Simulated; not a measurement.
# What other settings do to the phonons of BeNi (Pm-3m), part 2 of 2

Wanted: the effect of changed and faulty phonon settings on BeNi (Pm-3m).

DFT PBEsol, scalar-relativistic, plane waves, PAW.

So far, highest frequency on the path or at a solved wavevector (cm⁻¹): step 3 (response at finite wavevector) 527.

**5. Test: a typed displacement of 0.08 Å**

The change under test: a typed displacement of 0.08 Å. A short step drowns in force noise and a long one picks up anharmonic terms. Against the base run the input also has finite displacements, to which this key belongs, in place of linear response, in a 2×2×2 supercell.

input.yaml

```yaml
crystal:
  lattice:
    - [2.5831122743, 0.0, 0.0]
    - [0.0, 2.5831122743, 0.0]
    - [0.0, 0.0, 2.5831122743]
  atoms:
    - { symbol: Be, position: [0.0, 0.0, 0.0] }
    - { symbol: Ni, position: [0.5, 0.5, 0.5] }
kpoints:
  mp_grid: { grid: [16, 16, 16] }
hamiltonian:
  xc: pbesol
scf:
  occupations: { method: methfessel_paxton, width: 0.15 }
output:
  eigenvalues: true
phonons:
  method: fd
  supercell: [2, 2, 2]
  temperatures: { t_max: 1000, t_step: 50 }
  qpath:
    path:
      - [[0.0, 0.0, 0.0], [0.0, 0.5, 0.0], [0.5, 0.5, 0.0], [0.0, 0.0, 0.0], [0.5, 0.5, 0.5], [0.0, 0.5, 0.0]]
      - [[0.5, 0.5, 0.5], [0.5, 0.5, 0.0]]
    npoints: 10
  amplitude: 0.08
```

Started as:

```console
dft run input.yaml --threads 4 --pin off --max-ram 7168MiB --backend cpu --events-out ev --progress --plain --runs-dir out
```

Numbers of over 12 decimals in the logs are rounded to 6 here.

Output:

```text
Engine: dft, aarch64-unknown-linux-gnu
Pseudopotentials: kind: paw
Pseudopotential: Be, paw, valence charge 2, recommended cutoff 420 eV (normal), Be.paw
Pseudopotential: Ni, paw, valence charge 18, recommended cutoff 420 eV (normal), Ni.paw
Functional definition: PBEsol
  exchange = pbesol_x
  correlation = pbesol_c
Crystal: 16 atoms, lattice volume = 137.886 Å³
Basis set: ecut = 420 eV, 2721 PW (Γ), exchange–correlation on 72×72×72 points (8 copies of the dense FFT grid, shifted against one another)
Bands: 95, of which v1, the nominal top of the filled ones, is band 80 counted from 1 (79 counted from 0)
Symmetry: 384 space group operations
k-points: 35 of 512
Non-local potential: Be, projectors of the file, l = 0: 2, l = 1: 2, l = 2: 1
Non-local potential: Ni, projectors of the file, l = 0: 3, l = 1: 2, l = 2: 3, l = 3: 1
PAW form: soft (Blöchl's): semilocal exchange-correlation on the pseudo side does not see the compensation charge
PAW frozen core: Be, regenerated for the run's functional, and the local potential with it (the file was generated under x = pbe(κ = 0.804, μ = 0.219515), c = pbe(β = 0.066725))
PAW frozen core: Ni, regenerated for the run's functional, and the local potential with it (the file was generated under x = pbe(κ = 0.804, μ = 0.219515), c = pbe(β = 0.066725))
PAW one-centre angular grid: Be, 110 points (default); XC on 64 Gauss nodes
PAW one-centre angular grid: Ni, 590 points (default); XC on 64 Gauss nodes
Initial density: handed on by an earlier stage of this run
Initial wavefunctions: those handed on with the density
Functional: x = pbesol(κ = 0.804, μ = 0.123457), c = pbesol(β = 0.046)
SCF iter   1: F=—  HF=-47170.422370 eV  |F-HF|=—  |Δ(HF+E_count)|=         —  Δρ=1.25e-8  dr2=7.44e-14  ethr=6.25e-12  ⟨swp⟩=3.1  Hψ=8601  notcnv=0
preconditioner: auto → Kerker (q_TF=auto, 2.797 Å⁻¹)  [metal: Δε(μ)=0.005 eV  Ē_g=7.069 eV  σ=0.150 eV  W_gap=0.03  n_scr=56 (ndim 8)  ℏωp=31.0 eV  f_vac=0.000  D(μ)=7.79/eV (n_scr^D=80)]
SCF iter   2: F=-47170.422370 eV  HF=-47170.422370 eV  |F-HF|=0.00e0  |Δ(HF+E_count)|=  1.46e-11  S|Δr|=    0.00e0  Δρ=9.95e-9  dr2=6.75e-14  ethr=1.00e-12  ⟨swp⟩=2.0  Hψ=5843  notcnv=0
SCF 1 converged in 2 iterations: F = -47170.422370 eV  dr2 = 6.75e-14
[...]
Bands: 14, of which v1, the nominal top of the filled ones, is band 10 counted from 1 (9 counted from 0)
Symmetry: 48 space group operations
k-points: 165 of 4096
[...]
eigensolver tolerance schedule: the retry pair's looser diagonalisation over-reported the residual by 7292.70 of it (diagonalisation noise at 0.12 of the residual, at the tolerance the schedule requests for it); recorded, not acted on — ethr = c·dr2/N_el stays at c = 1.0e-1
[...]
SCF 2 converged in 2 iterations: F = -5896.302796 eV  dr2 = 7.29e-10
[...]
phonons: the bands overlap, so this run is a metal and interpolates without the dipole-dipole term. If the crystal is really an insulator or semiconductor, its LO-TO splitting is missing
Symmetry: 6 space group operations
k-points: 65 of 512 (time reversal used)
[...]
SCF 3 converged in 12 iterations: F = -47170.396913 eV  dr2 = 1.53e-12
[...]
SCF 4 converged in 10 iterations: F = -47170.384134 eV  dr2 = 3.72e-11
the harmonic batch is solved at displacements of 0.04 Å and a dr2 threshold of 1.0e-9 eV too, to whose constants those of the typed 0.08 Å and 1.0e-9 eV are held (scf.occupations.method, Limitations)
[...]
```

The job ended after 60 s (4 threads of Arm Neoverse V2, shared host; peak memory 1.1 GiB).

The run was cut off at the time limit after its SCF cycle had converged; no result of it is taken.

The program's message: “Warning: RAYON”

**6. Test: Gaussian smearing 0.01 eV**

The change under test: Gaussian smearing 0.01 eV. Smearing changes how the states near the Fermi level or the gap screen a displacement. Against the base run the input also has a 2×2×2 q mesh.

input.yaml, the sections that differ from step 5:

```yaml
scf:
  occupations: { method: gaussian, width: 0.01 }
phonons:
  method: dfpt
  qmesh: [2, 2, 2]
  temperatures: { t_max: 1000, t_step: 50 }
  qpath:
    path:
      - [[0.0, 0.0, 0.0], [0.0, 0.5, 0.0], [0.5, 0.5, 0.0], [0.0, 0.0, 0.0], [0.5, 0.5, 0.5], [0.0, 0.5, 0.0]]
      - [[0.5, 0.5, 0.5], [0.5, 0.5, 0.0]]
    npoints: 10
# crystal, kpoints, hamiltonian, output: as in step 5
```

Output:

```text
[...]
Crystal: 2 atoms, lattice volume = 17.236 Å³
Basis set: ecut = 420 eV, 341 PW (Γ), exchange–correlation on 36×36×36 points (8 copies of the dense FFT grid, shifted against one another)
Bands: 14, of which v1, the nominal top of the filled ones, is band 10 counted from 1 (9 counted from 0)
Symmetry: 48 space group operations
k-points: 165 of 4096
[...]
SCF iter   1: F=—  HF=-5896.307159 eV  |F-HF|=—  |Δ(HF+E_count)|=         —  Δρ=1.85e-2  dr2=3.12e-2  ethr=1.77e-3  ⟨swp⟩=5.3  Hψ=11842  notcnv=0
[...]
SCF iter   7: F=-5896.302146 eV  HF=-5896.302146 eV  |F-HF|=1.82e-12  |Δ(HF+E_count)|=  2.00e-11  Δρ=1.10e-7  dr2=1.14e-12  ethr=1.00e-12  ⟨swp⟩=6.0  Hψ=9971  notcnv=0
SCF 1 converged in 7 iterations: F = -5896.302146 eV  dr2 = 1.14e-12
[...]
SCF iter   7: F=-5896.302146 eV  HF=-5896.302146 eV  |F-HF|=0.00e0  |Δ(HF+E_count)|=  1.82e-12  Δρ=1.49e-9  dr2=1.46e-16  ethr=1.00e-12  ⟨swp⟩=1.0  Hψ=5282  notcnv=0
SCF 2 converged in 7 iterations: F = -5896.302146 eV  dr2 = 1.46e-16
[...]
SCF converged after 7 iterations
Free energy (F): -5896.302146 eV
[...]
Internal energy: -5896.302027 eV  (E = F + TS)
E sigma→0 (E₀):  -5896.302086 eV
Entropy (-TS):   -0.000119 eV (-0.060 meV/atom)
Fermi energy:    15.269115 eV
[...]
--- Band table (eV; the first three rows and the last of 165) ---
  k-point 0: bands = [... 6 lower, 11.5676, 13.9385, 13.9385, 13.9385, 22.2451, 22.2451, 22.2451, 29.5871]
  k-point 1: bands = [... 6 lower, 11.5836, 13.8895, 13.8895, 13.9418, 21.7408, 22.3730, 22.3730, 29.6046]
  k-point 2: bands = [... 6 lower, 11.6294, 13.7550, 13.7550, 13.9512, 20.5691, 22.7447, 22.7447, 29.6571]
  k-point 164: bands = [... 6 lower, 10.5199, 14.5691, 14.5691, 20.9464, 20.9464, 20.9464, 21.4449, 21.4449]
[...]
ASR residual: 7.824e-5 → 0.000e0 eV/Å²; symmetrization residual: 1.019e-6 eV/Å²
  ASR residual per site (eV/Å²): 2.73e-5 7.82e-5
  Γ frequencies (cm⁻¹): 0.00 0.00 0.00 499.12 499.12 499.12
--- Phonons (arbitrary-q DFPT): 4 irreducible q on the 2×2×2 mesh ---
[...]
interpolated dispersion: 62 rows × 6 modes
[...]
```

Run time: 32 s. Hardware: 4 threads; peak memory 0.76 GiB; 2 min of CPU time.

This step gave:

```yaml
sum_rule_residual_before_enforcement: 7.82e-5 eV/Å²
highest_frequency_on_the_path_or_at_a_solved_wavevector: 527.0 cm⁻¹
mean_frequency: 351.2 cm⁻¹
highest_optical_mode_at_the_zone_centre_no_lo_to_term: 499.1 cm⁻¹
lowest_optical_zone_centre_mode: 499.1 cm⁻¹
lowest_mode_on_the_q_mesh_acoustic_modes_at_gamma_apart: 179.7 cm⁻¹
edges_of_the_widest_gap_between_branches_on_path_and_mesh: 273.8, 480.9 cm⁻¹
```

Frequencies (cm⁻¹) solved at each irreducible wavevector; negative means imaginary. Frequencies by wavevector, by row:

| q in reciprocal lattice units | star | mode 1 | mode 2 | mode 3 | mode 4 | mode 5 | mode 6 |
| --- | --- | --- | --- | --- | --- | --- | --- |
| 0 0 0 | 1 | 0 | 0 | 0 | 499.1 | 499.1 | 499.1 |
| 0 0 -0.5 | 3 | 196.8 | 196.8 | 273.8 | 506.2 | 506.2 | 527 |
| 0 -0.5 -0.5 | 3 | 179.7 | 179.7 | 210.5 | 480.9 | 499.9 | 499.9 |
| -0.5 -0.5 -0.5 | 1 | 247.9 | 247.9 | 247.9 | 507 | 507 | 507 |

Patterns of degenerate modes are one choice out of their space. Modes at Γ, with each element's share of the kinetic energy:

| mode | frequency (cm⁻¹) | symmetry | Be % | Ni % |
| --- | --- | --- | --- | --- |
| 1 | 0.0 | acoustic | 13 | 87 |
| 2 | 0.0 | acoustic | 13 | 87 |
| 3 | 0.0 | acoustic | 13 | 87 |
| 4 | 499.1 | T1u | 87 | 13 |
| 5 | 499.1 | T1u | 87 | 13 |
| 6 | 499.1 | T1u | 87 | 13 |

With Gaussian smearing 0.01 eV the modes at Γ move by up to 0.1 cm⁻¹.

**7. Test: Gaussian smearing 0.3 eV**

The change under test: Gaussian smearing 0.3 eV. Smearing changes how the states near the Fermi level or the gap screen a displacement. Against the base run the input also has a 2×2×2 q mesh.

input.yaml, as its differences from that of step 6:

```diff
@@ -13,3 +13,3 @@
 scf:
-  occupations: { method: gaussian, width: 0.01 }
+  occupations: { method: gaussian, width: 0.3 }
 output:
```

Output:

```text
[...]
Crystal: 2 atoms, lattice volume = 17.236 Å³
Basis set: ecut = 420 eV, 341 PW (Γ), exchange–correlation on 36×36×36 points (8 copies of the dense FFT grid, shifted against one another)
Bands: 14, of which v1, the nominal top of the filled ones, is band 10 counted from 1 (9 counted from 0)
Symmetry: 48 space group operations
k-points: 165 of 4096
[...]
SCF iter   1: F=—  HF=-5896.327786 eV  |F-HF|=—  |Δ(HF+E_count)|=         —  Δρ=1.79e-2  dr2=2.91e-2  ethr=1.77e-3  ⟨swp⟩=4.5  Hψ=11045  notcnv=0
[...]
SCF iter   7: F=-5896.323032 eV  HF=-5896.323032 eV  |F-HF|=2.73e-12  |Δ(HF+E_count)|=  8.19e-12  Δρ=4.87e-8  dr2=2.55e-13  ethr=1.00e-12  ⟨swp⟩=5.6  Hψ=9850  notcnv=0
SCF 1 converged in 7 iterations: F = -5896.323032 eV  dr2 = 2.55e-13
[...]
SCF iter   8: F=-5896.323032 eV  HF=-5896.323032 eV  |F-HF|=9.09e-13  |Δ(HF+E_count)|=  9.09e-13  Δρ=1.60e-9  dr2=2.40e-16  ethr=1.00e-12  ⟨swp⟩=1.0  Hψ=5281  notcnv=0
SCF 2 converged in 8 iterations: F = -5896.323032 eV  dr2 = 2.40e-16
[...]
SCF converged after 7 iterations
Free energy (F): -5896.323032 eV
[...]
Internal energy: -5896.285588 eV  (E = F + TS)
E sigma→0 (E₀):  -5896.304310 eV
Entropy (-TS):   -0.037444 eV (-18.722 meV/atom)
Fermi energy:    15.249421 eV
[...]
--- Band table (eV; the first three rows and the last of 165) ---
  k-point 0: bands = [... 6 lower, 11.5703, 13.9409, 13.9409, 13.9409, 22.2453, 22.2453, 22.2453, 29.5880]
  k-point 1: bands = [... 6 lower, 11.5863, 13.8920, 13.8920, 13.9442, 21.7411, 22.3733, 22.3733, 29.6056]
  k-point 2: bands = [... 6 lower, 11.6322, 13.7574, 13.7574, 13.9537, 20.5697, 22.7450, 22.7450, 29.6580]
  k-point 164: bands = [... 6 lower, 10.5213, 14.5728, 14.5728, 20.9465, 20.9465, 20.9465, 21.4463, 21.4463]
[...]
ASR residual: 3.661e-5 → 0.000e0 eV/Å²; symmetrization residual: 9.150e-7 eV/Å²
  ASR residual per site (eV/Å²): 2.15e-5 3.66e-5
  Γ frequencies (cm⁻¹): 0.00 0.00 0.00 499.75 499.75 499.75
--- Phonons (arbitrary-q DFPT): 4 irreducible q on the 2×2×2 mesh ---
[...]
interpolated dispersion: 62 rows × 6 modes
[...]
```

It took 34 s on 4 threads; peak memory 0.77 GiB.

Numbers from this step:

- sum-rule residual before enforcement: 3.66e-5 eV/Å²
- highest frequency on the path or at a solved wavevector: 522.8 cm⁻¹
- mean frequency: 351.4 cm⁻¹
- highest optical mode at the zone centre (no LO-TO term): 499.8 cm⁻¹
- lowest optical zone-centre mode: 499.8 cm⁻¹
- lowest mode on the q mesh (acoustic modes at Γ apart): 176.2 cm⁻¹
- edges of the widest gap between branches, on path and mesh: 271.9, 482.6 cm⁻¹

Frequencies (cm⁻¹) solved at each irreducible wavevector; negative means imaginary. Frequencies by wavevector, by row:

| q in reciprocal lattice units | star | mode 1 | mode 2 | mode 3 | mode 4 | mode 5 | mode 6 |
| --- | --- | --- | --- | --- | --- | --- | --- |
| 0 0 0 | 1 | 0 | 0 | 0 | 499.8 | 499.8 | 499.8 |
| 0 0 -0.5 | 3 | 196.9 | 196.9 | 271.9 | 507.3 | 507.3 | 522.8 |
| 0 -0.5 -0.5 | 3 | 176.2 | 176.2 | 212.2 | 482.6 | 499.8 | 499.8 |
| -0.5 -0.5 -0.5 | 1 | 256.6 | 256.6 | 256.6 | 508.1 | 508.1 | 508.1 |

Patterns of degenerate modes are one choice out of their space. The modes at Γ (shares of kinetic energy by element, %):

| mode | frequency (cm⁻¹) | symmetry | Be % | Ni % |
| --- | --- | --- | --- | --- |
| 1 | 0.0 | acoustic | 13 | 87 |
| 2 | 0.0 | acoustic | 13 | 87 |
| 3 | 0.0 | acoustic | 13 | 87 |
| 4 | 499.8 | T1u | 87 | 13 |
| 5 | 499.8 | T1u | 87 | 13 |
| 6 | 499.8 | T1u | 87 | 13 |

With Gaussian smearing 0.3 eV the modes at Γ move by up to 0.7 cm⁻¹.

**8. Summary of results**

* highest optical mode at the zone centre (no LO-TO term), base: 499 cm⁻¹
* lowest optical zone-centre mode, base: 499 cm⁻¹
* highest optical mode at the zone centre (no LO-TO term), Gaussian smearing 0.01 eV: 499 cm⁻¹
* lowest optical zone-centre mode, Gaussian smearing 0.01 eV: 499 cm⁻¹
* highest optical mode at the zone centre (no LO-TO term), Gaussian smearing 0.3 eV: 500 cm⁻¹
* lowest optical zone-centre mode, Gaussian smearing 0.3 eV: 500 cm⁻¹

**Reading.** With a supercell key the run was refused at the start: a supercell asked of linear response. With a typed displacement of 0.08 Å the run was stopped at its time limit after 60 s, which says nothing on the setting. With Gaussian smearing 0.01 eV the modes at Γ move by up to 0.1 cm⁻¹. With Gaussian smearing 0.3 eV the modes at Γ move by up to 0.7 cm⁻¹. With no gap, or one that is small against the smearing, the frequencies hang on the k mesh and the smearing, most of all near Kohn anomalies. The phonon runs are without spin polarisation, although Ni often carries a moment. These are harmonic frequencies at zero temperature: anharmonic shifts, linewidths and thermal expansion are left out.

[Logs are printed without paths, hosts, clocks, repeated set-up lines and the standing remarks that a program may print on its own settings, such as how far it seeks lower states.]

[Hosts, paths, dates, database ids (printed as entryN), source tags and the programs' standing remarks are cut or masked in the printed files.]
